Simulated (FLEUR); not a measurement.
**NaNiO2: from one collinear state to anisotropy**

Aim: the anisotropy of NaNiO2 from single passes in the potential of one collinear state.

Method: LDA (VWN) with U = 6.9 eV, J = 0.9 eV on Ni d; all-electron FLAPW, Dirac cores, scalar-relativistic bands, in FLEUR MaX-R8.1.

This is a report of a sequence of runs, with most program output left out.

## Step 1: Set-up

It takes space group C2/m (No. 12, monoclinic). The conventional cell has a = 5.330 Å, b = 2.860 Å, c = 5.590 Å, α = 90.00°, β = 110.50°, γ = 90.00°. Nearest to Na lie 6 O at 2.29 to 2.34 Å. Nearest to Ni lie 6 O at 1.95 to 2.17 Å. O has 3 Ni at 1.95 to 2.17 Å and 3 Na at 2.29 to 2.34 Å nearest. Farther neighbours and most contacts between anions are not listed.

Structure file:

```xyz
4
Lattice="2.6650 -1.4300 0.0000 2.6650 1.4300 0.0000 -1.9577 0.0000 5.2360" Properties=species:S:1:pos:R:3 pbc="T T T"
Na    1.6862    0.0000    2.6180
Ni    0.0000    0.0000    0.0000
O    -0.0746    0.0000    4.1626
O     3.4469    0.0000    1.0734
```

The settings of this session are cheaper than careful work needs (see the inputs), so it shows what such settings give, not the properties of the crystal.

The step “cone spirals” was refused by the program and is left out.

## Step 2: Reference state

The force theorems are single passes in this state's potential, so it has to be converged first. The U counters the self-interaction that shrinks the moments of a localised shell.

No symmetry is used, so that later steps may turn the spins freely; k and −k are joined. inpgen writes inp.xml from crystal.txt; cutoffs, mixing, functional, smearing and local orbitals are then set in the file. The k list scf (kpts.xml, not shown) is a Γ-centred 8×8×4 mesh; where the ranks do not divide the number of points, some are split in two of half the weight.

The input, inp.xml:

```
<?xml version="1.0" encoding="UTF-8" standalone="no"?>
<fleurInput fleurInputVersion="0.39">
   <comment>
      NaNiO2
   </comment>
   <calculationSetup>
      <cutoffs Kmax="4.4" Gmax="13.2" GmaxXC="13.2" numbands="0"/>
      <scfLoop itmax="130" minDistance="0.0001" maxIterBroyd="15" imix="Anderson" alpha="0.05" precondParam="0.0" spinf="2.0" sdNocoIR="T"/>
      <coreElectrons ctail="F" frcor="F" kcrel="0" coretail_lmax="0"/>
      <xcFunctional name="vwn" relativisticCorrections="F"/>
      <magnetism jspins="2" l_noco="F" l_ss="F">
         <qss>0.0 0.0 0.0</qss>
         <mtNocoParams l_mperp="F" l_mtNocoPot="F" l_relaxSQA="F" mag_mixing_scheme="0" mix_RelaxWeightOffD="1.0" l_constrained="F" mix_constr="1.0"/>
         <sourceFreeMag l_sourceFree="F" l_scaleMag="F" mag_scale="1.0"/>
      </magnetism>
      <soc l_soc="F" theta="0.0" phi="0.0" spav="F"/>
      <expertModes spex="0" secvar="F"/>
      <geometryOptimization l_f="F" forcealpha="1.0" forcemix="BFGS" epsdisp="0.00001" epsforce="0.00001"/>
      <ldaU l_linMix="F" mixParam="0.05" spinf="1.0"/>
   </calculationSetup>
   <cell>
      <bzIntegration valenceElectrons="39.0" mode="gauss" fermiSmearingEnergy="0.01469973">
         <kPointListSelection listName="scf"/>
         <xi:include xmlns:xi="http://www.w3.org/2001/XInclude" href="kpts.xml"> </xi:include>
      </bzIntegration>
      <xi:include xmlns:xi="http://www.w3.org/2001/XInclude" href="sym.xml"> </xi:include>
      <bulkLattice scale="1.0">
         <bravaisMatrix>
            <row-1>    5.0361201220589997    -2.7023083581779996     0.0000000000000000</row-1>
            <row-2>    5.0361201220589997     2.7023083581779996     0.0000000000000000</row-2>
            <row-3>   -3.6994398489547748     0.0000000000000000     9.8946013357109095</row-3>
         </bravaisMatrix>
      </bulkLattice>
   </cell>
   <atomSpecies>
      <species name="Sodium (Na)" element="Na" atomicNumber="11">
         <mtSphere radius="2.63" gridPoints="869" logIncrement="0.013"/>
         <atomicCutoffs lmax="10" lnonsphr="8"/>
         <electronConfig flipSpins="F">
            <coreConfig>(1s1/2)</coreConfig>
            <valenceConfig>(2s1/2) (2p1/2) (2p3/2) (3s1/2)</valenceConfig>
            <stateOccupation state="(3s1/2)" spinUp="0.500000" spinDown="0.500000"/>
         </electronConfig>
         <energyParameters s="3" p="3" d="3" f="4"/>
         <lo type="SCLO" l="0" n="2" eDeriv="0"/>
         <lo type="SCLO" l="1" n="2" eDeriv="0"/>
      </species>
      <species name="Nickel (Ni2.001" element="Ni" atomicNumber="28">
         <mtSphere radius="2.3" gridPoints="761" logIncrement="0.016"/>
         <atomicCutoffs lmax="8" lnonsphr="6"/>
         <electronConfig flipSpins="F">
            <coreConfig>(1s1/2) (2s1/2) (2p1/2) (2p3/2)</coreConfig>
            <valenceConfig>(3s1/2) (3p1/2) (3p3/2) (4s1/2) (3d3/2) (3d5/2)</valenceConfig>
            <stateOccupation state="(3d3/2)" spinUp="2.0" spinDown="1.2"/>
            <stateOccupation state="(3d5/2)" spinUp="3.0" spinDown="1.8"/>
         </electronConfig>
         <energyParameters s="4" p="4" d="3" f="4"/>
         <ldaU l="2" U="6.9" J="0.9" l_amf="F"/>
         <lo type="SCLO" l="0" n="3" eDeriv="0"/>
         <lo type="SCLO" l="1" n="3" eDeriv="0"/>
      </species>
      <species name="Oxygen (O)" element="O" atomicNumber="8">
         <mtSphere radius="1.3" gridPoints="431" logIncrement="0.024"/>
         <atomicCutoffs lmax="6" lnonsphr="4"/>
         <electronConfig flipSpins="F">
            <coreConfig>(1s1/2)</coreConfig>
            <valenceConfig>(2s1/2) (2p1/2) (2p3/2)</valenceConfig>
            <stateOccupation state="(2p1/2)" spinUp="0.666667" spinDown="0.666667"/>
            <stateOccupation state="(2p3/2)" spinUp="1.333333" spinDown="1.333333"/>
         </electronConfig>
         <energyParameters s="2" p="2" d="3" f="4"/>
      </species>
   </atomSpecies>
   <atomGroups>
      <atomGroup species="Sodium (Na)">
         <relPos label="                   1">1.000/2.000 1.000/2.000 1.000/2.000</relPos>
         <force calculate="T" relaxXYZ="TTT"/>
         <nocoParams  alpha="0.0" beta="0.0"/>
      </atomGroup>
      <atomGroup species="Nickel (Ni2.001">
         <relPos label="                   2">.0000000000 .0000000000 .0000000000</relPos>
         <force calculate="T" relaxXYZ="TTT"/>
         <nocoParams  alpha="0.0" beta="0.0"/>
      </atomGroup>
      <atomGroup species="Oxygen (O)">
         <relPos label="                   3">.2780000000 .2780000000 -.2050000000</relPos>
         <force calculate="T" relaxXYZ="TTT"/>
         <nocoParams  alpha="0.0" beta="0.0"/>
      </atomGroup>
      <atomGroup species="Oxygen (O)">
         <relPos label="                   4">-.2780000000 -.2780000000 .2050000000</relPos>
         <force calculate="T" relaxXYZ="TTT"/>
         <nocoParams  alpha="0.0" beta="0.0"/>
      </atomGroup>
   </atomGroups>
   <output dos="F" band="F" slice="F">
      <bandDOS minEnergy="-.5*Htr" maxEnergy="0.5*Htr" sigma="0.015" storeEVData="T"/>
      <plotting iplot="0" polar="F">
         <plot TwoD="T" vec1="  1.0  0.0  0.0" vec2="  0.0  1.0  0.0" vec3="  0.0  0.0  1.0" zero="  0.0  0.0  0.0" file="plot"/>
      </plotting>
      <moessbauerParams electricFieldGradient="F" isomerShift="F" coreHyperfine="F" valenceHyperfine="F"/>
   </output>
</fleurInput>
```

The input, crystal.txt:

```
NaNiO2
&input film=F cartesian=F /
2.66500000000  -1.43000000000  0.00000000000
2.66500000000  1.43000000000  0.00000000000
-1.95765926120  0.00000000000  5.23599753790
1.8897261246
1.0 1.0 1.0

4
11 0.50000000000  0.50000000000  0.50000000000
28 0.00000000000  0.00000000000  0.00000000000 : 2.001
8 0.27800000000  0.27800000000  0.79500000000
8 0.72200000000  0.72200000000  0.20500000000

&kpt div1=8 div2=8 div3=4 gamma=T /
```

Launch:

```
> OMP_NUM_THREADS=1 inpgen -f crystal.txt -nosym -noco > inpgen.log  # inp.xml is then edited as shown
> OMP_NUM_THREADS=1 mpirun -n 4 fleur_MPI > fleur.log
```

The job ended after 6.3 min (4 MPI ranks of Arm Neoverse V1, shared host; peak memory 0.86 GiB; 25 min of CPU time).

Spin moment in the muffin-tin sphere by atom:

```csv
atom,spin moment in the muffin-tin sphere (μB)
Na1,0.00
Ni2,1.23
O3,-0.08
O4,-0.08
```

Read from the output:

```
free energy                                                       : -49786.8355 eV
program's band gap on this mesh (in a metal only a level spacing) : 0 eV
magnetization                                                     : 1.001 μB
final state                                                       : ferromagnetic, with opposed induced moments
```

After 42 cycles the largest moment stands at 1.23 μB.

## Step 3: Energy against the direction of the moments, rung 1

Anisotropy is a small difference, so it is taken from sums over occupied states at a frozen potential, where most errors cancel.

One pass with spin–orbit coupling for each direction, from the saved density. Inversion lets half of the mesh serve, which the program's warning doesn't know. The k list mae (kpts.xml, not shown) is a Γ-centred 8×8×4 mesh.

Changes to inp.xml since step 2:

```diff
@@ -6,4 +6,4 @@
    <calculationSetup>
-      <cutoffs Kmax="4.4" Gmax="13.2" GmaxXC="13.2" numbands="0"/>
-      <scfLoop itmax="130" minDistance="0.0001" maxIterBroyd="15" imix="Anderson" alpha="0.05" precondParam="0.0" spinf="2.0" sdNocoIR="T"/>
+      <cutoffs Kmax="4.4" Gmax="13.2" GmaxXC="13.2" numbands="135"/>
+      <scfLoop itmax="1" minDistance="0.0001" maxIterBroyd="15" imix="Anderson" alpha="0.05" precondParam="0.0" spinf="2.0" sdNocoIR="T"/>
       <coreElectrons ctail="F" frcor="F" kcrel="0" coretail_lmax="0"/>
@@ -15,3 +15,3 @@
       </magnetism>
-      <soc l_soc="F" theta="0.0" phi="0.0" spav="F"/>
+      <soc l_soc="T" theta="0.0" phi="0.0" spav="F"/>
       <expertModes spex="0" secvar="F"/>
@@ -22,3 +22,3 @@
       <bzIntegration valenceElectrons="39.0" mode="gauss" fermiSmearingEnergy="0.01469973">
-         <kPointListSelection listName="scf"/>
+         <kPointListSelection listName="mae"/>
          <xi:include xmlns:xi="http://www.w3.org/2001/XInclude" href="kpts.xml"> </xi:include>
@@ -102,2 +102,5 @@
    </output>
+   <forceTheorem>
+      <MAE theta="0.3577925 1.5707963 1.5707963" phi="3.1415927 0.0 1.5707963"/>
+   </forceTheorem>
 </fleurInput>
```

Launch:

```
> OMP_NUM_THREADS=1 mpirun -n 4 fleur_MPI -warn_only > fleur.log
```

Elapsed: 54 s, on 4 MPI ranks; peak memory 0.89 GiB.

Anisotropy energies, by row:

```csv
axis,x,y,z,band energy less the first axis' (meV a cell)
[001],-0.3502,0,0.9367,0
[100],1,0,0,0.01494
[010],0,1,0,-0.05333
```

Indices are those of the standard conventional cell; x, y, z give the same directions in the axes of the input.

## Step 4: Energy against the direction of the moments, rung 2

A second rung shows how far the first can be trusted.

The k list mae (kpts.xml, not shown) is a Γ-centred 14×14×7 mesh.

inp.xml is that of step 3.

Elapsed: 4.5 min, on 4 MPI ranks; peak memory 2.9 GiB; 18 min of CPU time.

Anisotropy energies, by row:

```csv
axis,x,y,z,band energy less the first axis' (meV a cell)
[001],-0.3502,0,0.9367,0
[100],1,0,0,0.0151
[010],0,1,0,-0.05325
```

## Step 5: Outcome

```yaml
reference_state: ferromagnetic, with opposed induced moments
largest_sphere_moment: 1.23 μB
easy_direction_of_those_tried: [010]
energy_along_100_less_001_force_theorem: 0.0151 meV a primitive cell
```

By the force theorem the moments prefer [010]; shape anisotropy is not in it. The difference for the second direction goes from 0.015 meV (mesh 8×8×4, 135 states, 3.6 min of CPU time) to 0.015 meV (mesh 14×14×7, 135 states, 18 min). Under a U the frozen occupation matrices make the force theorem rough. The state was typed, and no other order was converged beside it, so it need not be the ground state. The smearing is not Fermi–Dirac, so its width is no temperature.

[Logs and program files are shortened in this print: banners, set-up blocks, solver, clock and traceback lines can be left out without a mark of their own.]

[Logs are printed without paths, hosts, clocks, repeated set-up lines and the standing remarks that a program may print on its own settings, such as how far it seeks lower states.]

[Hosts, paths, dates, database ids (printed as entryN), source tags and the programs' standing remarks are cut or masked in the printed files.]

[Where a cell is said to come from a database of computed structures, the database is the Materials Project.]
